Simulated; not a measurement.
# From HSE06 to G0W0: P (layers cut from the bulk crystal)

Wanted: the fundamental gap of P (layers cut from the bulk crystal) with a many-body correction, and what it costs.

Calculated with the unnamed code; HSE06, then G0W0 on it, plane waves, PAW.

## Step 1: Starting point

The cell holds 4 atoms: 4 P. Cell: a = 4.439 Å, b = 3.297 Å, c = 27.400 Å, α = 90.0°, β = 90.0°, γ = 90.0°. It derives from P. Vacuum lies along c.

The structure was relaxed with PBE-D3(BJ). The runs that relaxed it are not among those shown. The default PAW set here is soft_2. Its files were made with PBE. The Coulomb interaction is cut off across the vacuum.

## Step 2: HSE06 levels on the mesh and at the corners of the zone

HSE06 mixes in a quarter of exact exchange at short range. Exchange couples all pairs of k points, which makes a full band path dear, so levels are read on the mesh and at chosen points.

This step: DFT, HSE06, plane waves, PAW.

The input, input.yaml:

```yaml
crystal:
  lattice:
    - [4.4390622987, 0.0, 0.0]
    - [0.0, 3.2970572555, 0.0]
    - [0.0, 0.0, 27.4]
  atoms:
    - { symbol: P, position: [0.4175124655, 0.3983795, 0.4612794121] }
    - { symbol: P, position: [0.0824875345, 0.8983795, 0.4612794121] }
    - { symbol: P, position: [0.9175124655, 0.8983795, 0.5387205879] }
    - { symbol: P, position: [0.5824875345, 0.3983795, 0.5387205879] }
  periodic: [true, true, false]
kpoints:
  mp_grid: { grid: [4, 6, 1] }
  band_path:
    path:
      - [0.0, 0.0, 0.0]
      - [0.5, 0.0, 0.0]
      - [0.5, 0.5, 0.0]
      - [0.0, 0.5, 0.0]
      - [0.0, 0.05, 0.0]
    npoints: 1
hamiltonian:
  xc: hse06
scf:
  occupations: { method: fixed }
  n_extra_bands: 5
  convergence: { dr2_threshold: 1.0e-10 }
output:
  eigenvalues: true
```

On the command line:

```
$ dft run input.yaml --threads 2 --pin off --max-ram 92160MiB --backend cuda --events-out ev --progress --plain --runs-dir out --devices 1 --max-vram 13GiB  # rebuilt from the run's record
```

Numbers of over 12 decimals in the logs are rounded to 6 here.

Output:

```text
scf.n_extra_bands = 5 over 10 filled bands (N_el = 20.0): the run solves 15 bands
GPUs: using 1 of 1 available (devices: 1).
Engine: dft, x86_64-unknown-linux-gnu
Pseudopotentials: kind: paw
Pseudopotential: P, paw, valence charge 5, recommended cutoff 420 eV (normal), P.paw
Functional definition: HSE06
  parameter a = 0.25
  parameter omega = 0.11/bohr
  exchange = pbe_x - a*pbe_x_sr(omega) + a*exact_x_sr(omega)
  correlation = pbe_c
davidson cushion auto → on  (no smearing: the cushion is to keep the highest requested band from converging to the state above it; pin scf.eigensolver.cushion to override)
device memory: the entry about to start is reckoned to put 1.3 GiB on a device that reports 67.4 GiB free (of which the cap on the GPU budget leaves the run 13.0 GiB)
GPU FFT provider: cuFFT
GPU libraries: cuBLAS 13.8.2, cuFFT 12.4.0, cuSOLVER 12.3.4
Crystal: 4 atoms, lattice volume = 401.022 Å³
Basis set: ecut = 420 eV, 7891 PW (Γ)
Bands: 15, of which v1, the nominal top of the filled ones, is band 10 counted from 1 (9 counted from 0)
Symmetry: 8 space group operations
Space group: Pmna (ITA 53), of the structure as read, at distance tolerance 7.4e-5 Å
k-points: 12 of 24
Non-local potential: P, projectors of the file, l = 0: 2, l = 1: 2, l = 2: 2
PAW form: soft (Blöchl's): semilocal exchange-correlation on the pseudo side does not see the compensation charge
PAW frozen core: P, regenerated for the run's functional, and the local potential with it (the file was generated under x = pbe(κ = 0.804, μ = 0.219515), c = pbe(β = 0.066725))
PAW one-centre angular grid: P, 110 points (default); XC on 64 Gauss nodes
Initial density: superposition of atomic densities (neutral atoms: chi_scale 0, normalization atom), corrected by the library's trained network
Initial wavefunctions: pseudopotential atomic-orbital guess
GPU buffer pool allocated for 138240 grid points (all kernels)
GPU transforms: local potential and band sums: pruned to the plane-wave sphere, on 30×24×192
Functional: x = pbe(κ = 0.804, μ = 0.219515), c = pbe(β = 0.066725), warm-up for x = pbe(κ = 0.804, μ = 0.219515) + 0.25 (exact − pbe) at short range (hse, ω = 0.207870 Å⁻¹), c = pbe(β = 0.066725); HSE06 as pw.x's `hse` composes it (authors' and Libxc's form: `xc: wpbeh`)
SCF iter   1: F=—  HF=-3022.607095 eV  |F-HF|=—  |Δ(HF+E_count)|=         —  Δρ=1.20e-3  dr2=7.63e-3  ethr=1.77e-3  ⟨swp⟩=9.8  Hψ=1095  notcnv=0
preconditioner: auto → none  [insulator: Δε(μ)=0.729 eV  Ē_g=9.224 eV  n_scr=28 (ndim 8)  ℏωp=8.3 eV  f_vac=0.756]
SCF iter   2: F=—  HF=-3022.607594 eV  |F-HF|=—  |Δ(HF+E_count)|=   4.99e-4  Δρ=5.09e-4  dr2=1.37e-3  ethr=3.81e-5  ⟨swp⟩=5.2  Hψ=672  notcnv=0  defer=1
SCF iter   3: F=—  HF=-3022.607465 eV  |F-HF|=—  |Δ(HF+E_count)|=   1.29e-4  Δρ=2.68e-4  dr2=1.94e-4  ethr=6.83e-6  ⟨swp⟩=3.7  Hψ=534  notcnv=0  defer=1
SCF iter   4: F=-3022.607555 eV  HF=-3022.607526 eV  |F-HF|=2.93e-5  |Δ(HF+E_count)|=   6.07e-5  Δρ=1.16e-4  dr2=2.99e-5  ethr=9.69e-7  ⟨swp⟩=3.8  Hψ=505  notcnv=0  defer=3
SCF 1 stopped early in 4 iterations: F = -3022.607555 eV  dr2 = 2.99e-5
  greatest PAW one-centre occupation: 0.809 electrons in one spin orbital (limit 2), on the P atom at site 3 (counted from 0), in its partial waves of l = 0
device memory: the entry about to start is reckoned to put 2.0 GiB (of the 2.1 GiB reckoned in all, the device holds 0.1 GiB already) on a device that reports 56.5 GiB free (of which the cap on the GPU budget leaves the run 12.9 GiB)
GPU FFT provider: cuFFT
GPU libraries: cuBLAS 13.8.2, cuFFT 12.4.0, cuSOLVER 12.3.4
Initial density: handed on by an earlier stage of this run
Initial wavefunctions: those handed on with the density
GPU buffer pool allocated for 138240 grid points (all kernels)
GPU transforms: local potential and band sums: pruned to the plane-wave sphere, on 30×24×192
Functional: x = pbe(κ = 0.804, μ = 0.219515) + 0.25 (exact − pbe) at short range (hse, ω = 0.207870 Å⁻¹), c = pbe(β = 0.066725); HSE06 as pw.x's `hse` composes it (authors' and Libxc's form: `xc: wpbeh`)
Exchange kernel: α = 0.2500, screened, ω = 0.2079 Å⁻¹, Wigner–Seitz truncation, v(0) = 1044.5991 eV·Å³, q-mesh 4×6×1, nearest image of the exchange supercell L = 17.76 Å, pair-density grid 30×24×192, without the augmentation charges, whose exchange is taken in its separable form by FFT convolution over the k-point mesh (the finest that the files' search goes to), smooth part of the exact exchange by density-matrix convolution in up to 7.80 GiB of GPU memory as planned if the GPU has room (build and FFT work areas not counted)
Frozen-core exchange: fock
SCF iter   1: F=—  HF=-3024.398177 eV  |F-HF|=—  |Δ(HF+E_count)|=         —  Δρ=1.80e-3  dr2=1.28e-2  ethr=1.49e-6  ⟨swp⟩=11.1  Hψ=1156  notcnv=1
preconditioner: auto → none  [insulator: Δε(μ)=1.352 eV  Ē_g=10.627 eV  n_scr=28 (ndim 8)  ℏωp=8.3 eV  f_vac=0.753]
SCF iter   2: F=—  HF=-3024.393668 eV  |F-HF|=—  |Δ(HF+E_count)|=   4.51e-3  Δρ=7.24e-4  dr2=2.46e-3  ethr=1.49e-6  ⟨swp⟩=5.1  Hψ=739  notcnv=0  defer=2
SCF iter   3: F=—  HF=-3024.401673 eV  |F-HF|=—  |Δ(HF+E_count)|=   8.01e-3  Δρ=5.23e-4  dr2=9.99e-4  ethr=1.49e-6  ⟨swp⟩=5.2  Hψ=722  notcnv=0  defer=4
iter 4 solved again at ethr=1.18e-7 eV; its pass at ethr=1.49e-6 eV (dr2=2.36e-5 eV) is discarded
SCF iter   4: F=—  HF=-3024.401348 eV  |F-HF|=—  |Δ(HF+E_count)|=   3.25e-4  Δρ=9.39e-5  dr2=5.48e-5  ethr=1.18e-7  ⟨swp⟩=3.0  Hψ=981  notcnv=0  defer=1
SCF iter   5: F=—  HF=-3024.401587 eV  |F-HF|=—  |Δ(HF+E_count)|=   2.39e-4  Δρ=7.82e-5  dr2=4.10e-5  ethr=1.18e-7  ⟨swp⟩=5.1  Hψ=657  notcnv=0  defer=4
SCF iter   6: F=-3024.401574 eV  HF=-3024.401575 eV  |F-HF|=1.39e-6  |Δ(HF+E_count)|=   1.25e-5  Δρ=1.28e-5  dr2=2.93e-6  ethr=1.18e-7  ⟨swp⟩=3.5  Hψ=543  notcnv=0  defer=2
SCF 2 stopped early in 6 iterations: F = -3024.401574 eV  dr2 = 2.93e-6
  greatest PAW one-centre occupation: 0.805 electrons in one spin orbital (limit 2), on the P atom at site 2 (counted from 0), in its partial waves of l = 0
hybrid outer 1: dexx = +1.007e-2 eV, tail = 8.36e-6 eV
GPU FFT provider: cuFFT
GPU libraries: cuBLAS 13.8.2, cuFFT 12.4.0, cuSOLVER 12.3.4
GPU buffer pool allocated for 138240 grid points (all kernels)
GPU transforms: local potential and band sums: pruned to the plane-wave sphere, on 30×24×192
Exchange kernel: α = 0.2500, screened, ω = 0.2079 Å⁻¹, Wigner–Seitz truncation, v(0) = 1044.5991 eV·Å³, q-mesh 4×6×1, nearest image of the exchange supercell L = 17.76 Å, pair-density grid 30×24×192, without the augmentation charges, whose exchange is taken in its separable form by FFT convolution over the k-point mesh (the finest that the files' search goes to), smooth part of the exact exchange by density-matrix convolution in up to 7.80 GiB of GPU memory as planned if the GPU has room (build and FFT work areas not counted)
Frozen-core exchange: fock
SCF iter   1: F=—  HF=-3024.401616 eV  |F-HF|=—  |Δ(HF+E_count)|=         —  Δρ=8.64e-6  dr2=3.55e-7  ethr=2.09e-7  ⟨swp⟩=4.1  Hψ=464  notcnv=0
preconditioner: auto → none  [insulator: Δε(μ)=1.409 eV  Ē_g=10.651 eV  n_scr=28 (ndim 8)  ℏωp=8.3 eV  f_vac=0.753]
SCF iter   2: F=—  HF=-3024.401616 eV  |F-HF|=—  |Δ(HF+E_count)|=   4.52e-8  Δρ=3.25e-6  dr2=9.84e-8  ethr=1.36e-9  ⟨swp⟩=5.2  Hψ=683  notcnv=0  defer=2
SCF iter   3: F=—  HF=-3024.401616 eV  |F-HF|=—  |Δ(HF+E_count)|=   4.47e-7  Δρ=2.56e-6  dr2=5.23e-8  ethr=1.71e-10  ⟨swp⟩=5.5  Hψ=692  notcnv=0  defer=8
iter 4 solved again at ethr=2.81e-12 eV; its pass at ethr=1.71e-10 eV (dr2=5.62e-10 eV) is discarded
SCF iter   4: F=—  HF=-3024.401616 eV  |F-HF|=—  |Δ(HF+E_count)|=   1.58e-8  Δρ=4.06e-7  dr2=1.92e-9  ethr=2.81e-12  ⟨swp⟩=4.7  Hψ=1095  notcnv=0  defer=2
SCF iter   5: F=—  HF=-3024.401616 eV  |F-HF|=—  |Δ(HF+E_count)|=   1.24e-8  Δρ=4.09e-7  dr2=5.55e-10  ethr=2.81e-12  ⟨swp⟩=6.2  Hψ=739  notcnv=0  defer=13
SCF iter   6: F=—  HF=-3024.401616 eV  |F-HF|=—  |Δ(HF+E_count)|=  1.86e-10  Δρ=9.10e-8  dr2=1.17e-10  ethr=2.60e-12  ⟨swp⟩=3.7  Hψ=482  notcnv=0  defer=4
SCF iter   7: F=-3024.401616 eV  HF=-3024.401616 eV  |F-HF|=1.05e-11  |Δ(HF+E_count)|=  6.01e-10  Δρ=9.14e-8  dr2=4.20e-11  ethr=1.00e-12  ⟨swp⟩=7.7  Hψ=665  notcnv=0
SCF 3 converged in 7 iterations: F = -3024.401616 eV  dr2 = 4.20e-11
  greatest PAW one-centre occupation: 0.805 electrons in one spin orbital (limit 2), on the P atom at site 3 (counted from 0), in its partial waves of l = 0
hybrid outer 2: dexx = +5.925e-7 eV, tail = 1.36e-9 eV, Δε = 1.73e-3 eV (about 2.15e-5 eV left of the loop's levels)
device memory: the entry about to start is reckoned to put 0.8 GiB on a device that reports 55.9 GiB free (of which the cap on the GPU budget leaves the run 13.0 GiB)
NSCF: frozen V_eff on 5 k-points
hybrid SCF converged: 2 outer / 13 inner (+4 warm-up), last move |dexx| = 5.93e-7 eV, tail = 1.36e-9 eV
Stability not checked: this state was not tested for a lower state beside it, because the functional holds exact exchange (a hybrid, or Hartree-Fock), whose exchange loop this test does not read (fock_operator; see scf.lower_state_search)
Free energy (F): -3024.401616 eV
Frozen-core exchange: fock
Harris-Foulkes:  -3024.401616 eV  (|F-HF|=1.05e-11)
Internal energy: -3024.401616 eV  (E = F + TS)
E sigma→0 (E₀):  -3024.401616 eV
Fermi energy:    -5.350161 eV
--- Per-component energies (eV) ---
  E_band       = -243.727616
  E_kinetic    = 279.043976
  E_local      = -13762.136960  (includes V_loc(G=0)·N_el)
  E_nonlocal   = 133.983797
  E_hartree    = 6698.208521
  E_xc         = -199.564714
  E_vxc        = -196.096227  (∫ρ·V_xc dr)
  E_exx        = -32.062579  (= α·E_x^exact, valence–valence)
  E_paw        = -2291.887244  (= ΣΔE_a)
  E_vpaw       = -30.814098  (= ΣTr[D̂ρ^β])
  E_aug_tail   = 0.000013  (compensation charges beyond the density's cutoff)
  E_ewald      = 6150.316180
  E_core_change = -0.302608  (= ΣΔE_core)
  E_smearing   = -0.000000  (= −TS)
  E_closure    = -0.000000  (closes the sum)
  Σ components = -3024.401616   (vs F -3024.401616, Δ=-4.55e-13)
--- Band table (eV; the first three rows and the last of 12) ---
  k-point 0: bands = [... 6 lower, -9.1390, -7.3960, -7.2748, -5.3502, -3.9406, -3.0653, -1.7493, -0.9400, ... 1 higher]
  k-point 1: bands = [... 6 lower, -10.2247, -8.4508, -7.2553, -5.5153, -3.5929, -2.5293, -0.6085, -0.1696, ... 1 higher]
  k-point 2: bands = [... 6 lower, -9.3171, -8.4296, -7.4097, -6.4132, -3.7138, -2.6436, -2.3937, -1.8704, ... 1 higher]
  k-point 11: bands = [... 6 lower, -10.7095, -10.7095, -6.8031, -6.8031, -2.1566, -2.1566, -0.1178, -0.1178, ... 1 higher]
  the weakly bound empty levels are not read free of the cell's end (exact_exchange)
```

Run time: 17 s. Hardware: 1 × NVIDIA H100 80GB HBM3 (shared by 6 runs) with 2 threads of AMD EPYC 7R13 (Zen 3), shared host; peak memory 1.8 GiB.

Reading the cycles: dr2 is the Hartree energy of the density residual (eV), the measure of convergence; HF is the Harris–Foulkes estimate of the energy, which meets the free energy F at convergence.

Numbers from this step:

| Quantity | Value |
| --- | --- |
| gap | 1.410 eV |
| valence top at | Γ |
| conduction bottom at | Γ |
| least direct gap | 1.410 eV |
| cell height | 27.4 Å |
| thickness between outer atoms | 2.122 Å |
| ionisation potential (top face) | 5.350 eV |
| electron affinity (top face) | 3.941 eV |
| exact-exchange fraction | 0.25 |

The gap is direct, at Γ.

(Part 1 of 2 ends here.)

[Paths, hosts, dates, memory and timing lines, banners, echoed tables and standing remarks are left out of the program output.]

[Logs are printed without paths, hosts, clocks, repeated set-up lines and the standing remarks that a program may print on its own settings, such as how far it seeks lower states.]

[Runs of the session that timed out or met a known fault of the program may be left out.]

[Cells called generated may have been cut or substituted from an entry of the Crystallography Open Database or the Materials Project.]

[Hosts, paths, dates, database ids (printed as entryN), source tags and the programs' standing remarks are cut or masked in the printed files.]
